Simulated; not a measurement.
# Bands, cutoff and cost in G0W0 for CaHBr (layers cut from the bulk crystal)

Wanted: a G0W0 gap for CaHBr (layers cut from the bulk crystal) that is converged in bands and cutoff, or an estimate of the limit.

Method: G0W0 on PBEsol, plane waves, PAW; PAW set soft_1.

### Step 1. Set-up

The cell holds 6 atoms: 2 Br, 2 Ca and 2 H. Cell: a = 3.730 Å, b = 3.730 Å, c = 33.700 Å, α = 90.0°, β = 90.0°, γ = 90.0°. It derives from CaHBr. Vacuum lies along c.

The structure was relaxed with PBEsol-D3(BJ). The runs that relaxed it are not among those shown. The Coulomb interaction is cut off across the vacuum.

### Step 2. 229 empty bands, screening to 36 eV

Now the one-shot GW correction: screening in the RPA, then the self-energy of the levels asked for. This step takes PAW set soft_1 files.

Contents of input.yaml:

```yaml
crystal:
  lattice:
    - [3.7297244495, 0.0, 0.0]
    - [0.0, 3.7297244495, 0.0]
    - [0.0, 0.0, 33.7]
  atoms:
    - { symbol: Br, position: [0.0, 0.5, 0.4221860455] }
    - { symbol: Ca, position: [0.5, 0.0, 0.4621029006] }
    - { symbol: H, position: [0.5, 0.5, 0.5] }
    - { symbol: H, position: [0.0, 0.0, 0.5] }
    - { symbol: Ca, position: [0.0, 0.5, 0.5378970994] }
    - { symbol: Br, position: [0.5, 0.0, 0.5778139545] }
  periodic: [true, true, false]
kpoints:
  mp_grid: { grid: [6, 6, 1] }
hamiltonian:
  xc: pbesol
  pseudopotentials: { kind: paw, paw: { folder: soft_1 }, xc_functional: pbe }
scf:
  occupations: { method: fixed }
gw:
  n_empty_bands: 229
  ecut_chi: 36
  qp_bands: [v2, c2]
  qp_kpoints: band_edges
  screening: { model: contour_deformation }
```

On the command line:

```console
dft run input.yaml --threads 2 --pin off --max-ram 92160MiB --backend cuda --events-out ev --progress --plain --runs-dir out --devices 1 --max-vram 13GiB
```

Numbers of over 12 decimals in the logs are rounded to 6 here.

Output:

```text
GPUs: using 1 of 1 available (devices: 1).
Engine: dft, x86_64-unknown-linux-gnu
Pseudopotentials: kind: paw
Pseudopotential: Br, paw, valence charge 7, recommended cutoff 420 eV (normal), soft_1/Br.paw
Pseudopotential: Ca, paw, valence charge 10, recommended cutoff 420 eV (normal), soft_1/Ca.paw
Pseudopotential: H, paw, valence charge 1, recommended cutoff 420 eV (normal), soft_1/H.paw
Functional definition: PBEsol
  exchange = pbesol_x
  correlation = pbesol_c
device memory: the entry about to start is reckoned to put 1.8 GiB on a device that reports 47.1 GiB free (of which the cap on the GPU budget leaves the run 13.0 GiB)
GPU FFT provider: cuFFT
GPU libraries: cuBLAS 13.8.2, cuFFT 12.4.0, cuSOLVER 12.3.4
Crystal: 6 atoms, lattice volume = 468.795 Å³
Basis set: ecut = 420 eV, 9161 PW (Γ)
Bands: 24, of which v1, the nominal top of the filled ones, is band 18 counted from 1 (17 counted from 0)
Symmetry: 16 space group operations
Space group: P4/nmm (ITA 129), of the structure as read, at distance tolerance 7.8e-5 Å
k-points: 10 of 36
Non-local potential: Br, projectors of the file, l = 0: 2, l = 1: 2, l = 2: 2
Non-local potential: Ca, projectors of the file, l = 0: 3, l = 1: 2, l = 2: 2
Non-local potential: H, projectors of the file, l = 0: 2, l = 1: 1
PAW form: soft (Blöchl's): semilocal exchange-correlation on the pseudo side does not see the compensation charge
PAW frozen core: Br, regenerated for the run's functional, and the local potential with it (the file was generated under x = pbe(κ = 0.804, μ = 0.219515), c = pbe(β = 0.066725))
PAW frozen core: Ca, regenerated for the run's functional, and the local potential with it (the file was generated under x = pbe(κ = 0.804, μ = 0.219515), c = pbe(β = 0.066725))
PAW one-centre angular grid: Br, 110 points (default); XC on 64 Gauss nodes
PAW one-centre angular grid: Ca, 110 points (default); XC on 64 Gauss nodes
PAW one-centre angular grid: H, 110 points (default); XC on 64 Gauss nodes
Initial density: superposition of atomic densities (neutral atoms: chi_scale 0, normalization atom)
Initial wavefunctions: pseudopotential atomic-orbital guess
GPU buffer pool allocated for 150000 grid points (all kernels)
GPU transforms: local potential and band sums: pruned to the plane-wave sphere, on 25×25×225
Functional: x = pbesol(κ = 0.804, μ = 0.123457), c = pbesol(β = 0.046)
SCF iter   1: F=—  HF=-9101.198774 eV  |F-HF|=—  |Δ(HF+E_count)|=         —  Δρ=2.15e-2  dr2=4.44e0  ethr=3.10e-3  ⟨swp⟩=10.1  Hψ=2180  notcnv=0  defer=44
preconditioner: auto → Resta (q_TF=auto, 1.779 Å⁻¹)  ε∞=1.6  [insulator: Δε(μ)=3.948 eV  Ē_g=10.304 eV  n_scr=46 (ndim 8)  ℏωp=7.7 eV  f_vac=0.723  ε∞_Penn≈1.6  vacuum switching on, ρ_ref=7.7e-3 e/Å³]
SCF iter   2: F=—  HF=-9100.018307 eV  |F-HF|=—  |Δ(HF+E_count)|=    1.18e0  Δρ=8.39e-3  dr2=5.14e-1  ethr=3.10e-3  ⟨swp⟩=5.2  Hψ=643  notcnv=0  defer=37
SCF iter   3: F=—  HF=-9099.903391 eV  |F-HF|=—  |Δ(HF+E_count)|=   1.15e-1  Δρ=2.89e-3  dr2=5.75e-2  ethr=1.43e-3  ⟨swp⟩=3.1  Hψ=530  notcnv=0  defer=40
SCF iter   4: F=—  HF=-9099.904293 eV  |F-HF|=—  |Δ(HF+E_count)|=   9.02e-4  Δρ=9.95e-4  dr2=3.12e-3  ethr=1.60e-4  ⟨swp⟩=3.4  Hψ=434  notcnv=0  defer=40
SCF iter   5: F=—  HF=-9099.907035 eV  |F-HF|=—  |Δ(HF+E_count)|=   2.74e-3  Δρ=2.86e-4  dr2=3.87e-4  ethr=8.68e-6  ⟨swp⟩=3.5  Hψ=567  notcnv=0  defer=41
SCF iter   6: F=—  HF=-9099.907085 eV  |F-HF|=—  |Δ(HF+E_count)|=   5.04e-5  Δρ=4.41e-5  dr2=1.23e-5  ethr=1.07e-6  ⟨swp⟩=3.2  Hψ=553  notcnv=0  defer=41
SCF iter   7: F=—  HF=-9099.907097 eV  |F-HF|=—  |Δ(HF+E_count)|=   1.20e-5  Δρ=1.42e-5  dr2=1.40e-6  ethr=3.42e-8  ⟨swp⟩=3.4  Hψ=591  notcnv=0  defer=40
SCF iter   8: F=—  HF=-9099.907098 eV  |F-HF|=—  |Δ(HF+E_count)|=   5.73e-7  Δρ=3.83e-6  dr2=1.09e-7  ethr=3.89e-9  ⟨swp⟩=3.0  Hψ=435  notcnv=0  defer=40
SCF iter   9: F=-9099.907098 eV  HF=-9099.907098 eV  |F-HF|=3.03e-8  |Δ(HF+E_count)|=   2.09e-8  Δρ=2.07e-6  dr2=3.44e-8  ethr=2.78e-10  ⟨swp⟩=32.3  Hψ=2617  notcnv=0
SCF 1 converged in 9 iterations: F = -9099.907098 eV  dr2 = 3.44e-8
  greatest PAW one-centre occupation: 0.995 electrons in one spin orbital (limit 2), on the Ca atom at site 4 (counted from 0), in its partial waves of l = 0
device memory: the entry about to start is reckoned to put 1.9 GiB (of the 2.1 GiB reckoned in all, the device holds 0.2 GiB already) on a device that reports 45.8 GiB free (of which the cap on the GPU budget leaves the run 12.9 GiB)
NSCF: frozen V_eff on 10 k-points, pencils in batches of 32, up to order 96
the band table was solved once the SCF had ended and its energy, with any forces and stress, was formed, with the checks that follow a solve (1674 applications of the Hamiltonian). They found nothing against the state; the energy, forces and stress were not computed again (output.eigenvalues in the input reference)
device memory: the entry about to start is reckoned to put 3.5 GiB on a device that reports 45.9 GiB free (of which the cap on the GPU budget leaves the run 13.0 GiB)
NSCF: frozen V_eff on 10 k-points
G₀W₀ screening: q 1/10
[... further progress lines ...]
SCF converged after 9 iterations
Free energy (F): -9099.907098 eV
Harris-Foulkes:  -9099.907098 eV  (|F-HF|=3.03e-8)
Internal energy: -9099.907098 eV  (E = F + TS)
E sigma→0 (E₀):  -9099.907098 eV
Fermi energy:    -6.773663 eV
--- Per-component energies (eV) ---
  E_band       = -708.361947
  E_kinetic    = 802.098711
  E_local      = -53780.908926  (includes V_loc(G=0)·N_el)
  E_nonlocal   = 286.895833
  E_hartree    = 26350.592106
  E_xc         = -663.481036
  E_vxc        = -560.767028  (∫ρ·V_xc dr)
  E_paw        = -6226.256336  (= ΣΔE_a)
  E_vpaw       = -156.874282  (= ΣTr[D̂ρ^β])
  E_aug_tail   = -0.001882  (compensation charges beyond the density's cutoff)
  E_ewald      = 24130.732302
  E_core_change = 0.422131  (= ΣΔE_core)
  E_smearing   = -0.000000  (= −TS)
  E_closure    = -0.000000  (closes the sum)
  Σ components = -9099.907098   (vs F -9099.907098, Δ=0.00e0)
--- Band table (eV; the first three rows and the last of 10) ---
  k-point 0: bands = [... 14 lower, -7.5238, -7.5238, -7.2861, -6.7737, -2.6970, -1.9631 (-1.9631°), -1.3210, -1.1282, ... 2 higher]
  k-point 1: bands = [... 14 lower, -7.5327, -7.5124, -7.1386, -6.7974, -2.2914, -1.9245, -1.5803 (-1.5803°), -1.3128 (-1.3128°), ... 2 higher]
  k-point 2: bands = [... 14 lower, -7.5193, -7.4994, -7.1387, -7.1346, -2.1464, -1.9411, -1.3952, -0.9660, ... 2 higher]
  k-point 9: bands = [... 14 lower, -8.1684, -8.1684, -7.6921, -7.6921, -2.1713, -2.1713, -0.4718, -0.4718, ... 2 higher]
  ° read free of the cell's end (the report's vacuum.weakly_bound_levels)
--- G₀W₀: contour deformation, 5 samples at zero and on the imaginary axis and 1 off it, 36 q-points, 229 empty bands' worth ---
  eigenvalues of the whole cell's RPA ε∞ on this k-mesh (on a slab, of 1 + 4πα/V) = 1.1759, 1.7006, 1.7006; static W/v taken at q = 0 is 0.714310
  bands read: the sum over 247 bands ends inside a degenerate multiplet in 4 slots, whose members it reads at an even weight; the widest, k=3: bands 247 to 248 (counted from 1) at 1/2 each
  gw.qp_kpoints: band_edges: 10 of 10 stored k-points solved, in 2 passes; an edge of the gap read off the rows below is read off those points alone
    ik  band        ε_KS         Σx   Σc(E_QP)       V_xc       Z   E_QP_lin       E_QP  E_QP is
     0    17     -7.2861   -17.7446     2.3886   -14.1373  0.8011    -8.5270    -8.5047  root
     0    18     -6.7737   -14.4739     1.8255   -11.7060  0.8014    -7.7266    -7.7161  root
     0    19     -2.6970    -6.7092    -3.7817   -12.4542  0.8195    -0.6814    -0.7337  root
     0    20     -1.9631    -5.9471    -3.2338   -10.6237  0.8365    -0.4942    -0.5204  root
     1    17     -7.1386   -18.1177     2.4032   -14.5294  0.8019    -8.3441    -8.3237  root
     1    18     -6.7974   -15.0833     1.9792   -12.1045  0.8012    -7.8093    -7.7971  root
     1    19     -2.2914    -6.9053    -3.8469   -12.7462  0.8169    -0.2396    -0.2974  root
     1    20     -1.9245    -7.0463    -3.9318   -13.0053  0.8120     0.1682     0.1026  root
     2    17     -7.1387   -17.9931     2.4116   -14.4138  0.8003    -8.3262    -8.3063  root
     2    18     -7.1346   -15.6082     2.2166   -12.2804  0.7978    -8.2627    -8.2458  root
     2    19     -2.1464    -6.8901    -3.9196   -12.8262  0.8135    -0.0667    -0.1299  root
     2    20     -1.9411    -6.3738    -3.9282   -12.2437  0.8157     0.0597     0.0006  root
     3    17     -7.2685   -17.1569     2.3724   -13.6269  0.7978    -8.4458    -8.4261  root
     3    18     -7.2685   -17.1569     2.3724   -13.6269  0.7978    -8.4458    -8.4261  root
     3    19     -2.0781    -6.3674    -3.9809   -12.3273  0.8141    -0.0369    -0.0990  root
     3    20     -2.0781    -6.3674    -3.9809   -12.3273  0.8141    -0.0369    -0.0990  root
     4    17     -7.0799   -18.2536     2.4012   -14.6925  0.8018    -8.2591    -8.2398  root
     4    18     -6.8789   -15.3169     2.0719   -12.2152  0.7999    -7.9221    -7.9087  root
     4    19     -1.9595    -7.0477    -3.9142   -12.9942  0.8129     0.1373     0.0728  root
     4    20     -1.7800    -7.4249    -4.0498   -13.6202  0.8096     0.4405     0.3655  root
     5    17     -7.2125   -15.5933     2.2652   -12.2122  0.7960    -8.3456    -8.3283  root
     5    18     -7.1667   -17.9907     2.3986   -14.4486  0.7996    -8.3292    -8.3102  root
     5    19     -1.9174    -7.1175    -3.9556   -13.0945  0.8111     0.1693     0.1040  root
     5    20     -1.7422    -6.2497    -4.0054   -12.2201  0.8139     0.2860     0.2227  root
[...]
8    17     -7.5322   -16.5783     2.4551   -12.9591  0.7922    -8.7170    -8.6962  root
     8    18     -7.5322   -16.5783     2.4551   -12.9591  0.7922    -8.7170    -8.6962  root
     8    19     -1.9206    -6.6351    -3.7914   -12.1835  0.8157    -0.1175    -0.1636  root
     8    20     -1.9206    -6.6351    -3.7914   -12.1835  0.8157    -0.1175    -0.1636  root
     9    17     -7.6921   -15.7049     2.5703   -11.9218  0.7881    -8.9278    -8.9048  root
     9    18     -7.6921   -15.7049     2.5703   -11.9218  0.7881    -8.9278    -8.9048  root
     9    19     -2.1713    -6.4860    -3.6017   -11.6861  0.8210    -0.5384    -0.5729  root
     9    20     -2.1713    -6.4860    -3.6017   -11.6861  0.8210    -0.5384    -0.5729  root
```

Run time: 27 s. Hardware: 1 × NVIDIA H100 80GB HBM3 (shared by 6 runs) with 2 threads of AMD EPYC 7R13 (Zen 3), shared host; peak memory 1.6 GiB; 39 s of CPU time.

Numbers from this step:

```
bands summed                                 : 247
plane waves in the screening matrix          : 225
q-points in the mesh                         : 36
G0W0 gap on the mesh                         : 6.982 eV
k of the valence top                         : 0, 0, 0
k of the conduction bottom                   : 0, 0, 0
starting gap on the mesh                     : 4.077 eV
Z at the valence top                         : 0.8014
Z at the conduction bottom                   : 0.8195
least direct G0W0 gap on the computed points : 6.982 eV
```

The gap on the mesh goes from 4.08 eV to 6.98 eV, a correction of +2.91 eV. Between the two edge states, bare exchange in place of the xc potential would open the gap by 8.51 eV, and correlation takes back 5.61 eV.

### Step 3. 557 empty bands, screening to 65 eV

Another rung: the empty bands reach about as high as the screening cutoff, so the two stay in balance.

Changes to input.yaml since step 2:

```diff
@@ -20,5 +20,6 @@
   occupations: { method: fixed }
+  convergence: { dr2_threshold: 1.0e-10 }
 gw:
-  n_empty_bands: 229
-  ecut_chi: 36
+  n_empty_bands: 557
+  ecut_chi: 65.0
   qp_bands: [v2, c2]
```

Output:

```text
GPUs: using 1 of 1 available (devices: 1).
[...]
GPU FFT provider: cuFFT
GPU libraries: cuBLAS 13.8.2, cuFFT 12.4.0, cuSOLVER 12.3.4
Crystal: 6 atoms, lattice volume = 468.795 Å³
Basis set: ecut = 420 eV, 9161 PW (Γ)
Bands: 24, of which v1, the nominal top of the filled ones, is band 18 counted from 1 (17 counted from 0)
[... 1 set-up line as in the run before ...]
[...]
k-points: 10 of 36
[...]
GPU buffer pool allocated for 150000 grid points (all kernels)
[...]
SCF iter   1: F=—  HF=-9101.198774 eV  |F-HF|=—  |Δ(HF+E_count)|=         —  Δρ=2.15e-2  dr2=4.44e0  ethr=3.10e-3  ⟨swp⟩=10.1  Hψ=2180  notcnv=0  defer=44
[...]
SCF iter  11: F=-9099.907098 eV  HF=-9099.907098 eV  |F-HF|=2.00e-11  |Δ(HF+E_count)|=  8.73e-11  Δρ=5.28e-8  dr2=1.38e-11  ethr=1.00e-12  ⟨swp⟩=34.2  Hψ=2738  notcnv=0
SCF 1 converged in 11 iterations: F = -9099.907098 eV  dr2 = 1.38e-11
[...]
NSCF: frozen V_eff on 10 k-points, pencils in batches of 32, up to order 96
[...]
NSCF: frozen V_eff on 10 k-points
G₀W₀ screening: q 1/10
[... further progress lines ...]
SCF converged after 11 iterations
Free energy (F): -9099.907098 eV
[...]
Internal energy: -9099.907098 eV  (E = F + TS)
E sigma→0 (E₀):  -9099.907098 eV
Fermi energy:    -6.773837 eV
[...]
--- Band table (eV; the first three rows and the last of 10) ---
  k-point 0: bands = [... 14 lower, -7.5237, -7.5237, -7.2861, -6.7738, -2.6971, -1.9632 (-1.9632°), -1.3210, -1.1282, ... 2 higher]
  k-point 1: bands = [... 14 lower, -7.5327, -7.5123, -7.1386, -6.7976, -2.2915, -1.9246, -1.5803 (-1.5803°), -1.3129 (-1.3129°), ... 2 higher]
  k-point 2: bands = [... 14 lower, -7.5192, -7.4993, -7.1387, -7.1348, -2.1465, -1.9412, -1.3953, -0.9661, ... 2 higher]
  k-point 9: bands = [... 14 lower, -8.1685, -8.1685, -7.6923, -7.6923, -2.1714, -2.1714, -0.4719, -0.4719, ... 2 higher]
  ° read free of the cell's end (the report's vacuum.weakly_bound_levels)
[...]
0    17     -7.2861   -17.7447     2.1733   -14.1374  0.7937    -8.7521    -8.7201  root
     0    18     -6.7738   -14.4740     1.5860   -11.7060  0.7931    -7.9727    -7.9558  root
     0    19     -2.6971    -6.7092    -3.9631   -12.4542  0.8170    -0.8733    -0.9151  root
     0    20     -1.9632    -5.9473    -3.3543   -10.6241  0.8348    -0.6194    -0.6407  root
     1    17     -7.1386   -18.1178     2.1752   -14.5294  0.7943    -8.5816    -8.5517  root
     1    18     -6.7976   -15.0835     1.7387   -12.1045  0.7928    -8.0570    -8.0378  root
     1    19     -2.2915    -6.9053    -4.0321   -12.7463  0.8142    -0.4365    -0.4826  root
     1    20     -1.9246    -7.0463    -4.1110   -13.0053  0.8097    -0.0240    -0.0767  root
[...]
9    17     -7.6923   -15.7049     2.3622   -11.9218  0.7801    -9.1453    -9.1133  root
     9    18     -7.6923   -15.7049     2.3622   -11.9218  0.7801    -9.1453    -9.1133  root
     9    19     -2.1714    -6.4862    -3.7478   -11.6862  0.8196    -0.6915    -0.7192  root
     9    20     -2.1714    -6.4862    -3.7478   -11.6862  0.8196    -0.6915    -0.7192  root
```

It took 67 s on 1 × NVIDIA H100 80GB HBM3 (shared by 6 runs) with 2 threads; peak memory 2.6 GiB.

This step gave:

```
bands summed                                 : 575
plane waves in the screening matrix          : 609
q-points in the mesh                         : 36
G0W0 gap on the mesh                         : 7.041 eV
k of the valence top                         : 0, 0, 0
k of the conduction bottom                   : 0, 0, 0
starting gap on the mesh                     : 4.077 eV
Z at the valence top                         : 0.7931
Z at the conduction bottom                   : 0.8170
least direct G0W0 gap on the computed points : 7.041 eV
```

Against the run with 6×6×1 mesh, 229 empty bands, screening to 36 eV, PAW set soft_1 files, the gap moves by +0.06 eV.

### Step 4. The runs together

Times are wall times on 1 × NVIDIA H100 80GB HBM3 (shared by 6 runs) with 2 threads of AMD EPYC 7R13 (Zen 3), shared host, good to a factor of about two.

```
 mesh           files            frequency  bands summed  cutoff (eV)  start (eV)  G0W0 (eV)  time  host memory (GiB)
6×6×1  PAW set soft_1  contour deformation           247           36       4.077      6.982  27 s                1.6
6×6×1  PAW set soft_1  contour deformation           575           65       4.077      7.041  67 s                2.6
```

The parts of the quasiparticle energy at the two band edges (eV; QP = start + Σx + Σc − Vxc):

```
      run               edge  start      Σx     Σc     Vxc     Z     QP
247 bands        valence top  -6.77  -14.47   1.83  -11.71  0.80  -7.72
247 bands  conduction bottom  -2.70   -6.71  -3.78  -12.45  0.82  -0.73
575 bands        valence top  -6.77  -14.47   1.59  -11.71  0.79  -7.96
575 bands  conduction bottom  -2.70   -6.71  -3.96  -12.45  0.82  -0.92
```

### Step 5. Summary of results

```yaml
247_bands_36_ev: 6.982 eV
575_bands_65_ev: 7.041 eV
estimated_limit_in_bands_and_cutoff: 7.08 eV
mesh_and_start: 6×6×1, PBEsol
```

What this shows: A line in one over the bands through the two rungs gives 7.08 eV, +0.04 eV from the top rung; with two points alone it is an unchecked estimate. The rungs stand 0.10 eV (247 bands) and 0.04 eV (575 bands) from it. From 247 to 575 bands the gap moves by +0.06 eV while the time grows 2.5-fold. Σc changes by −0.24 eV at the valence top and −0.18 eV at the conduction bottom, so the levels themselves move more than the gap between them. The mesh in the plane is coarse for a sheet; gap and any exciton binding can still move on denser ones. The many-body steps are scalar-relativistic: spin-orbit coupling is not in them.

[Paths, hosts, dates, memory and timing lines, banners, echoed tables and standing remarks are left out of the program output.]

[Logs are printed without paths, hosts, clocks, repeated set-up lines and the standing remarks that a program may print on its own settings, such as how far it seeks lower states.]

[Runs of the session that timed out or met a known fault of the program may be left out.]

[Cells called generated may have been cut or substituted from an entry of the Crystallography Open Database or the Materials Project.]

[Hosts, paths, dates, database ids (printed as entryN), source tags and the programs' standing remarks are cut or masked in the printed files.]
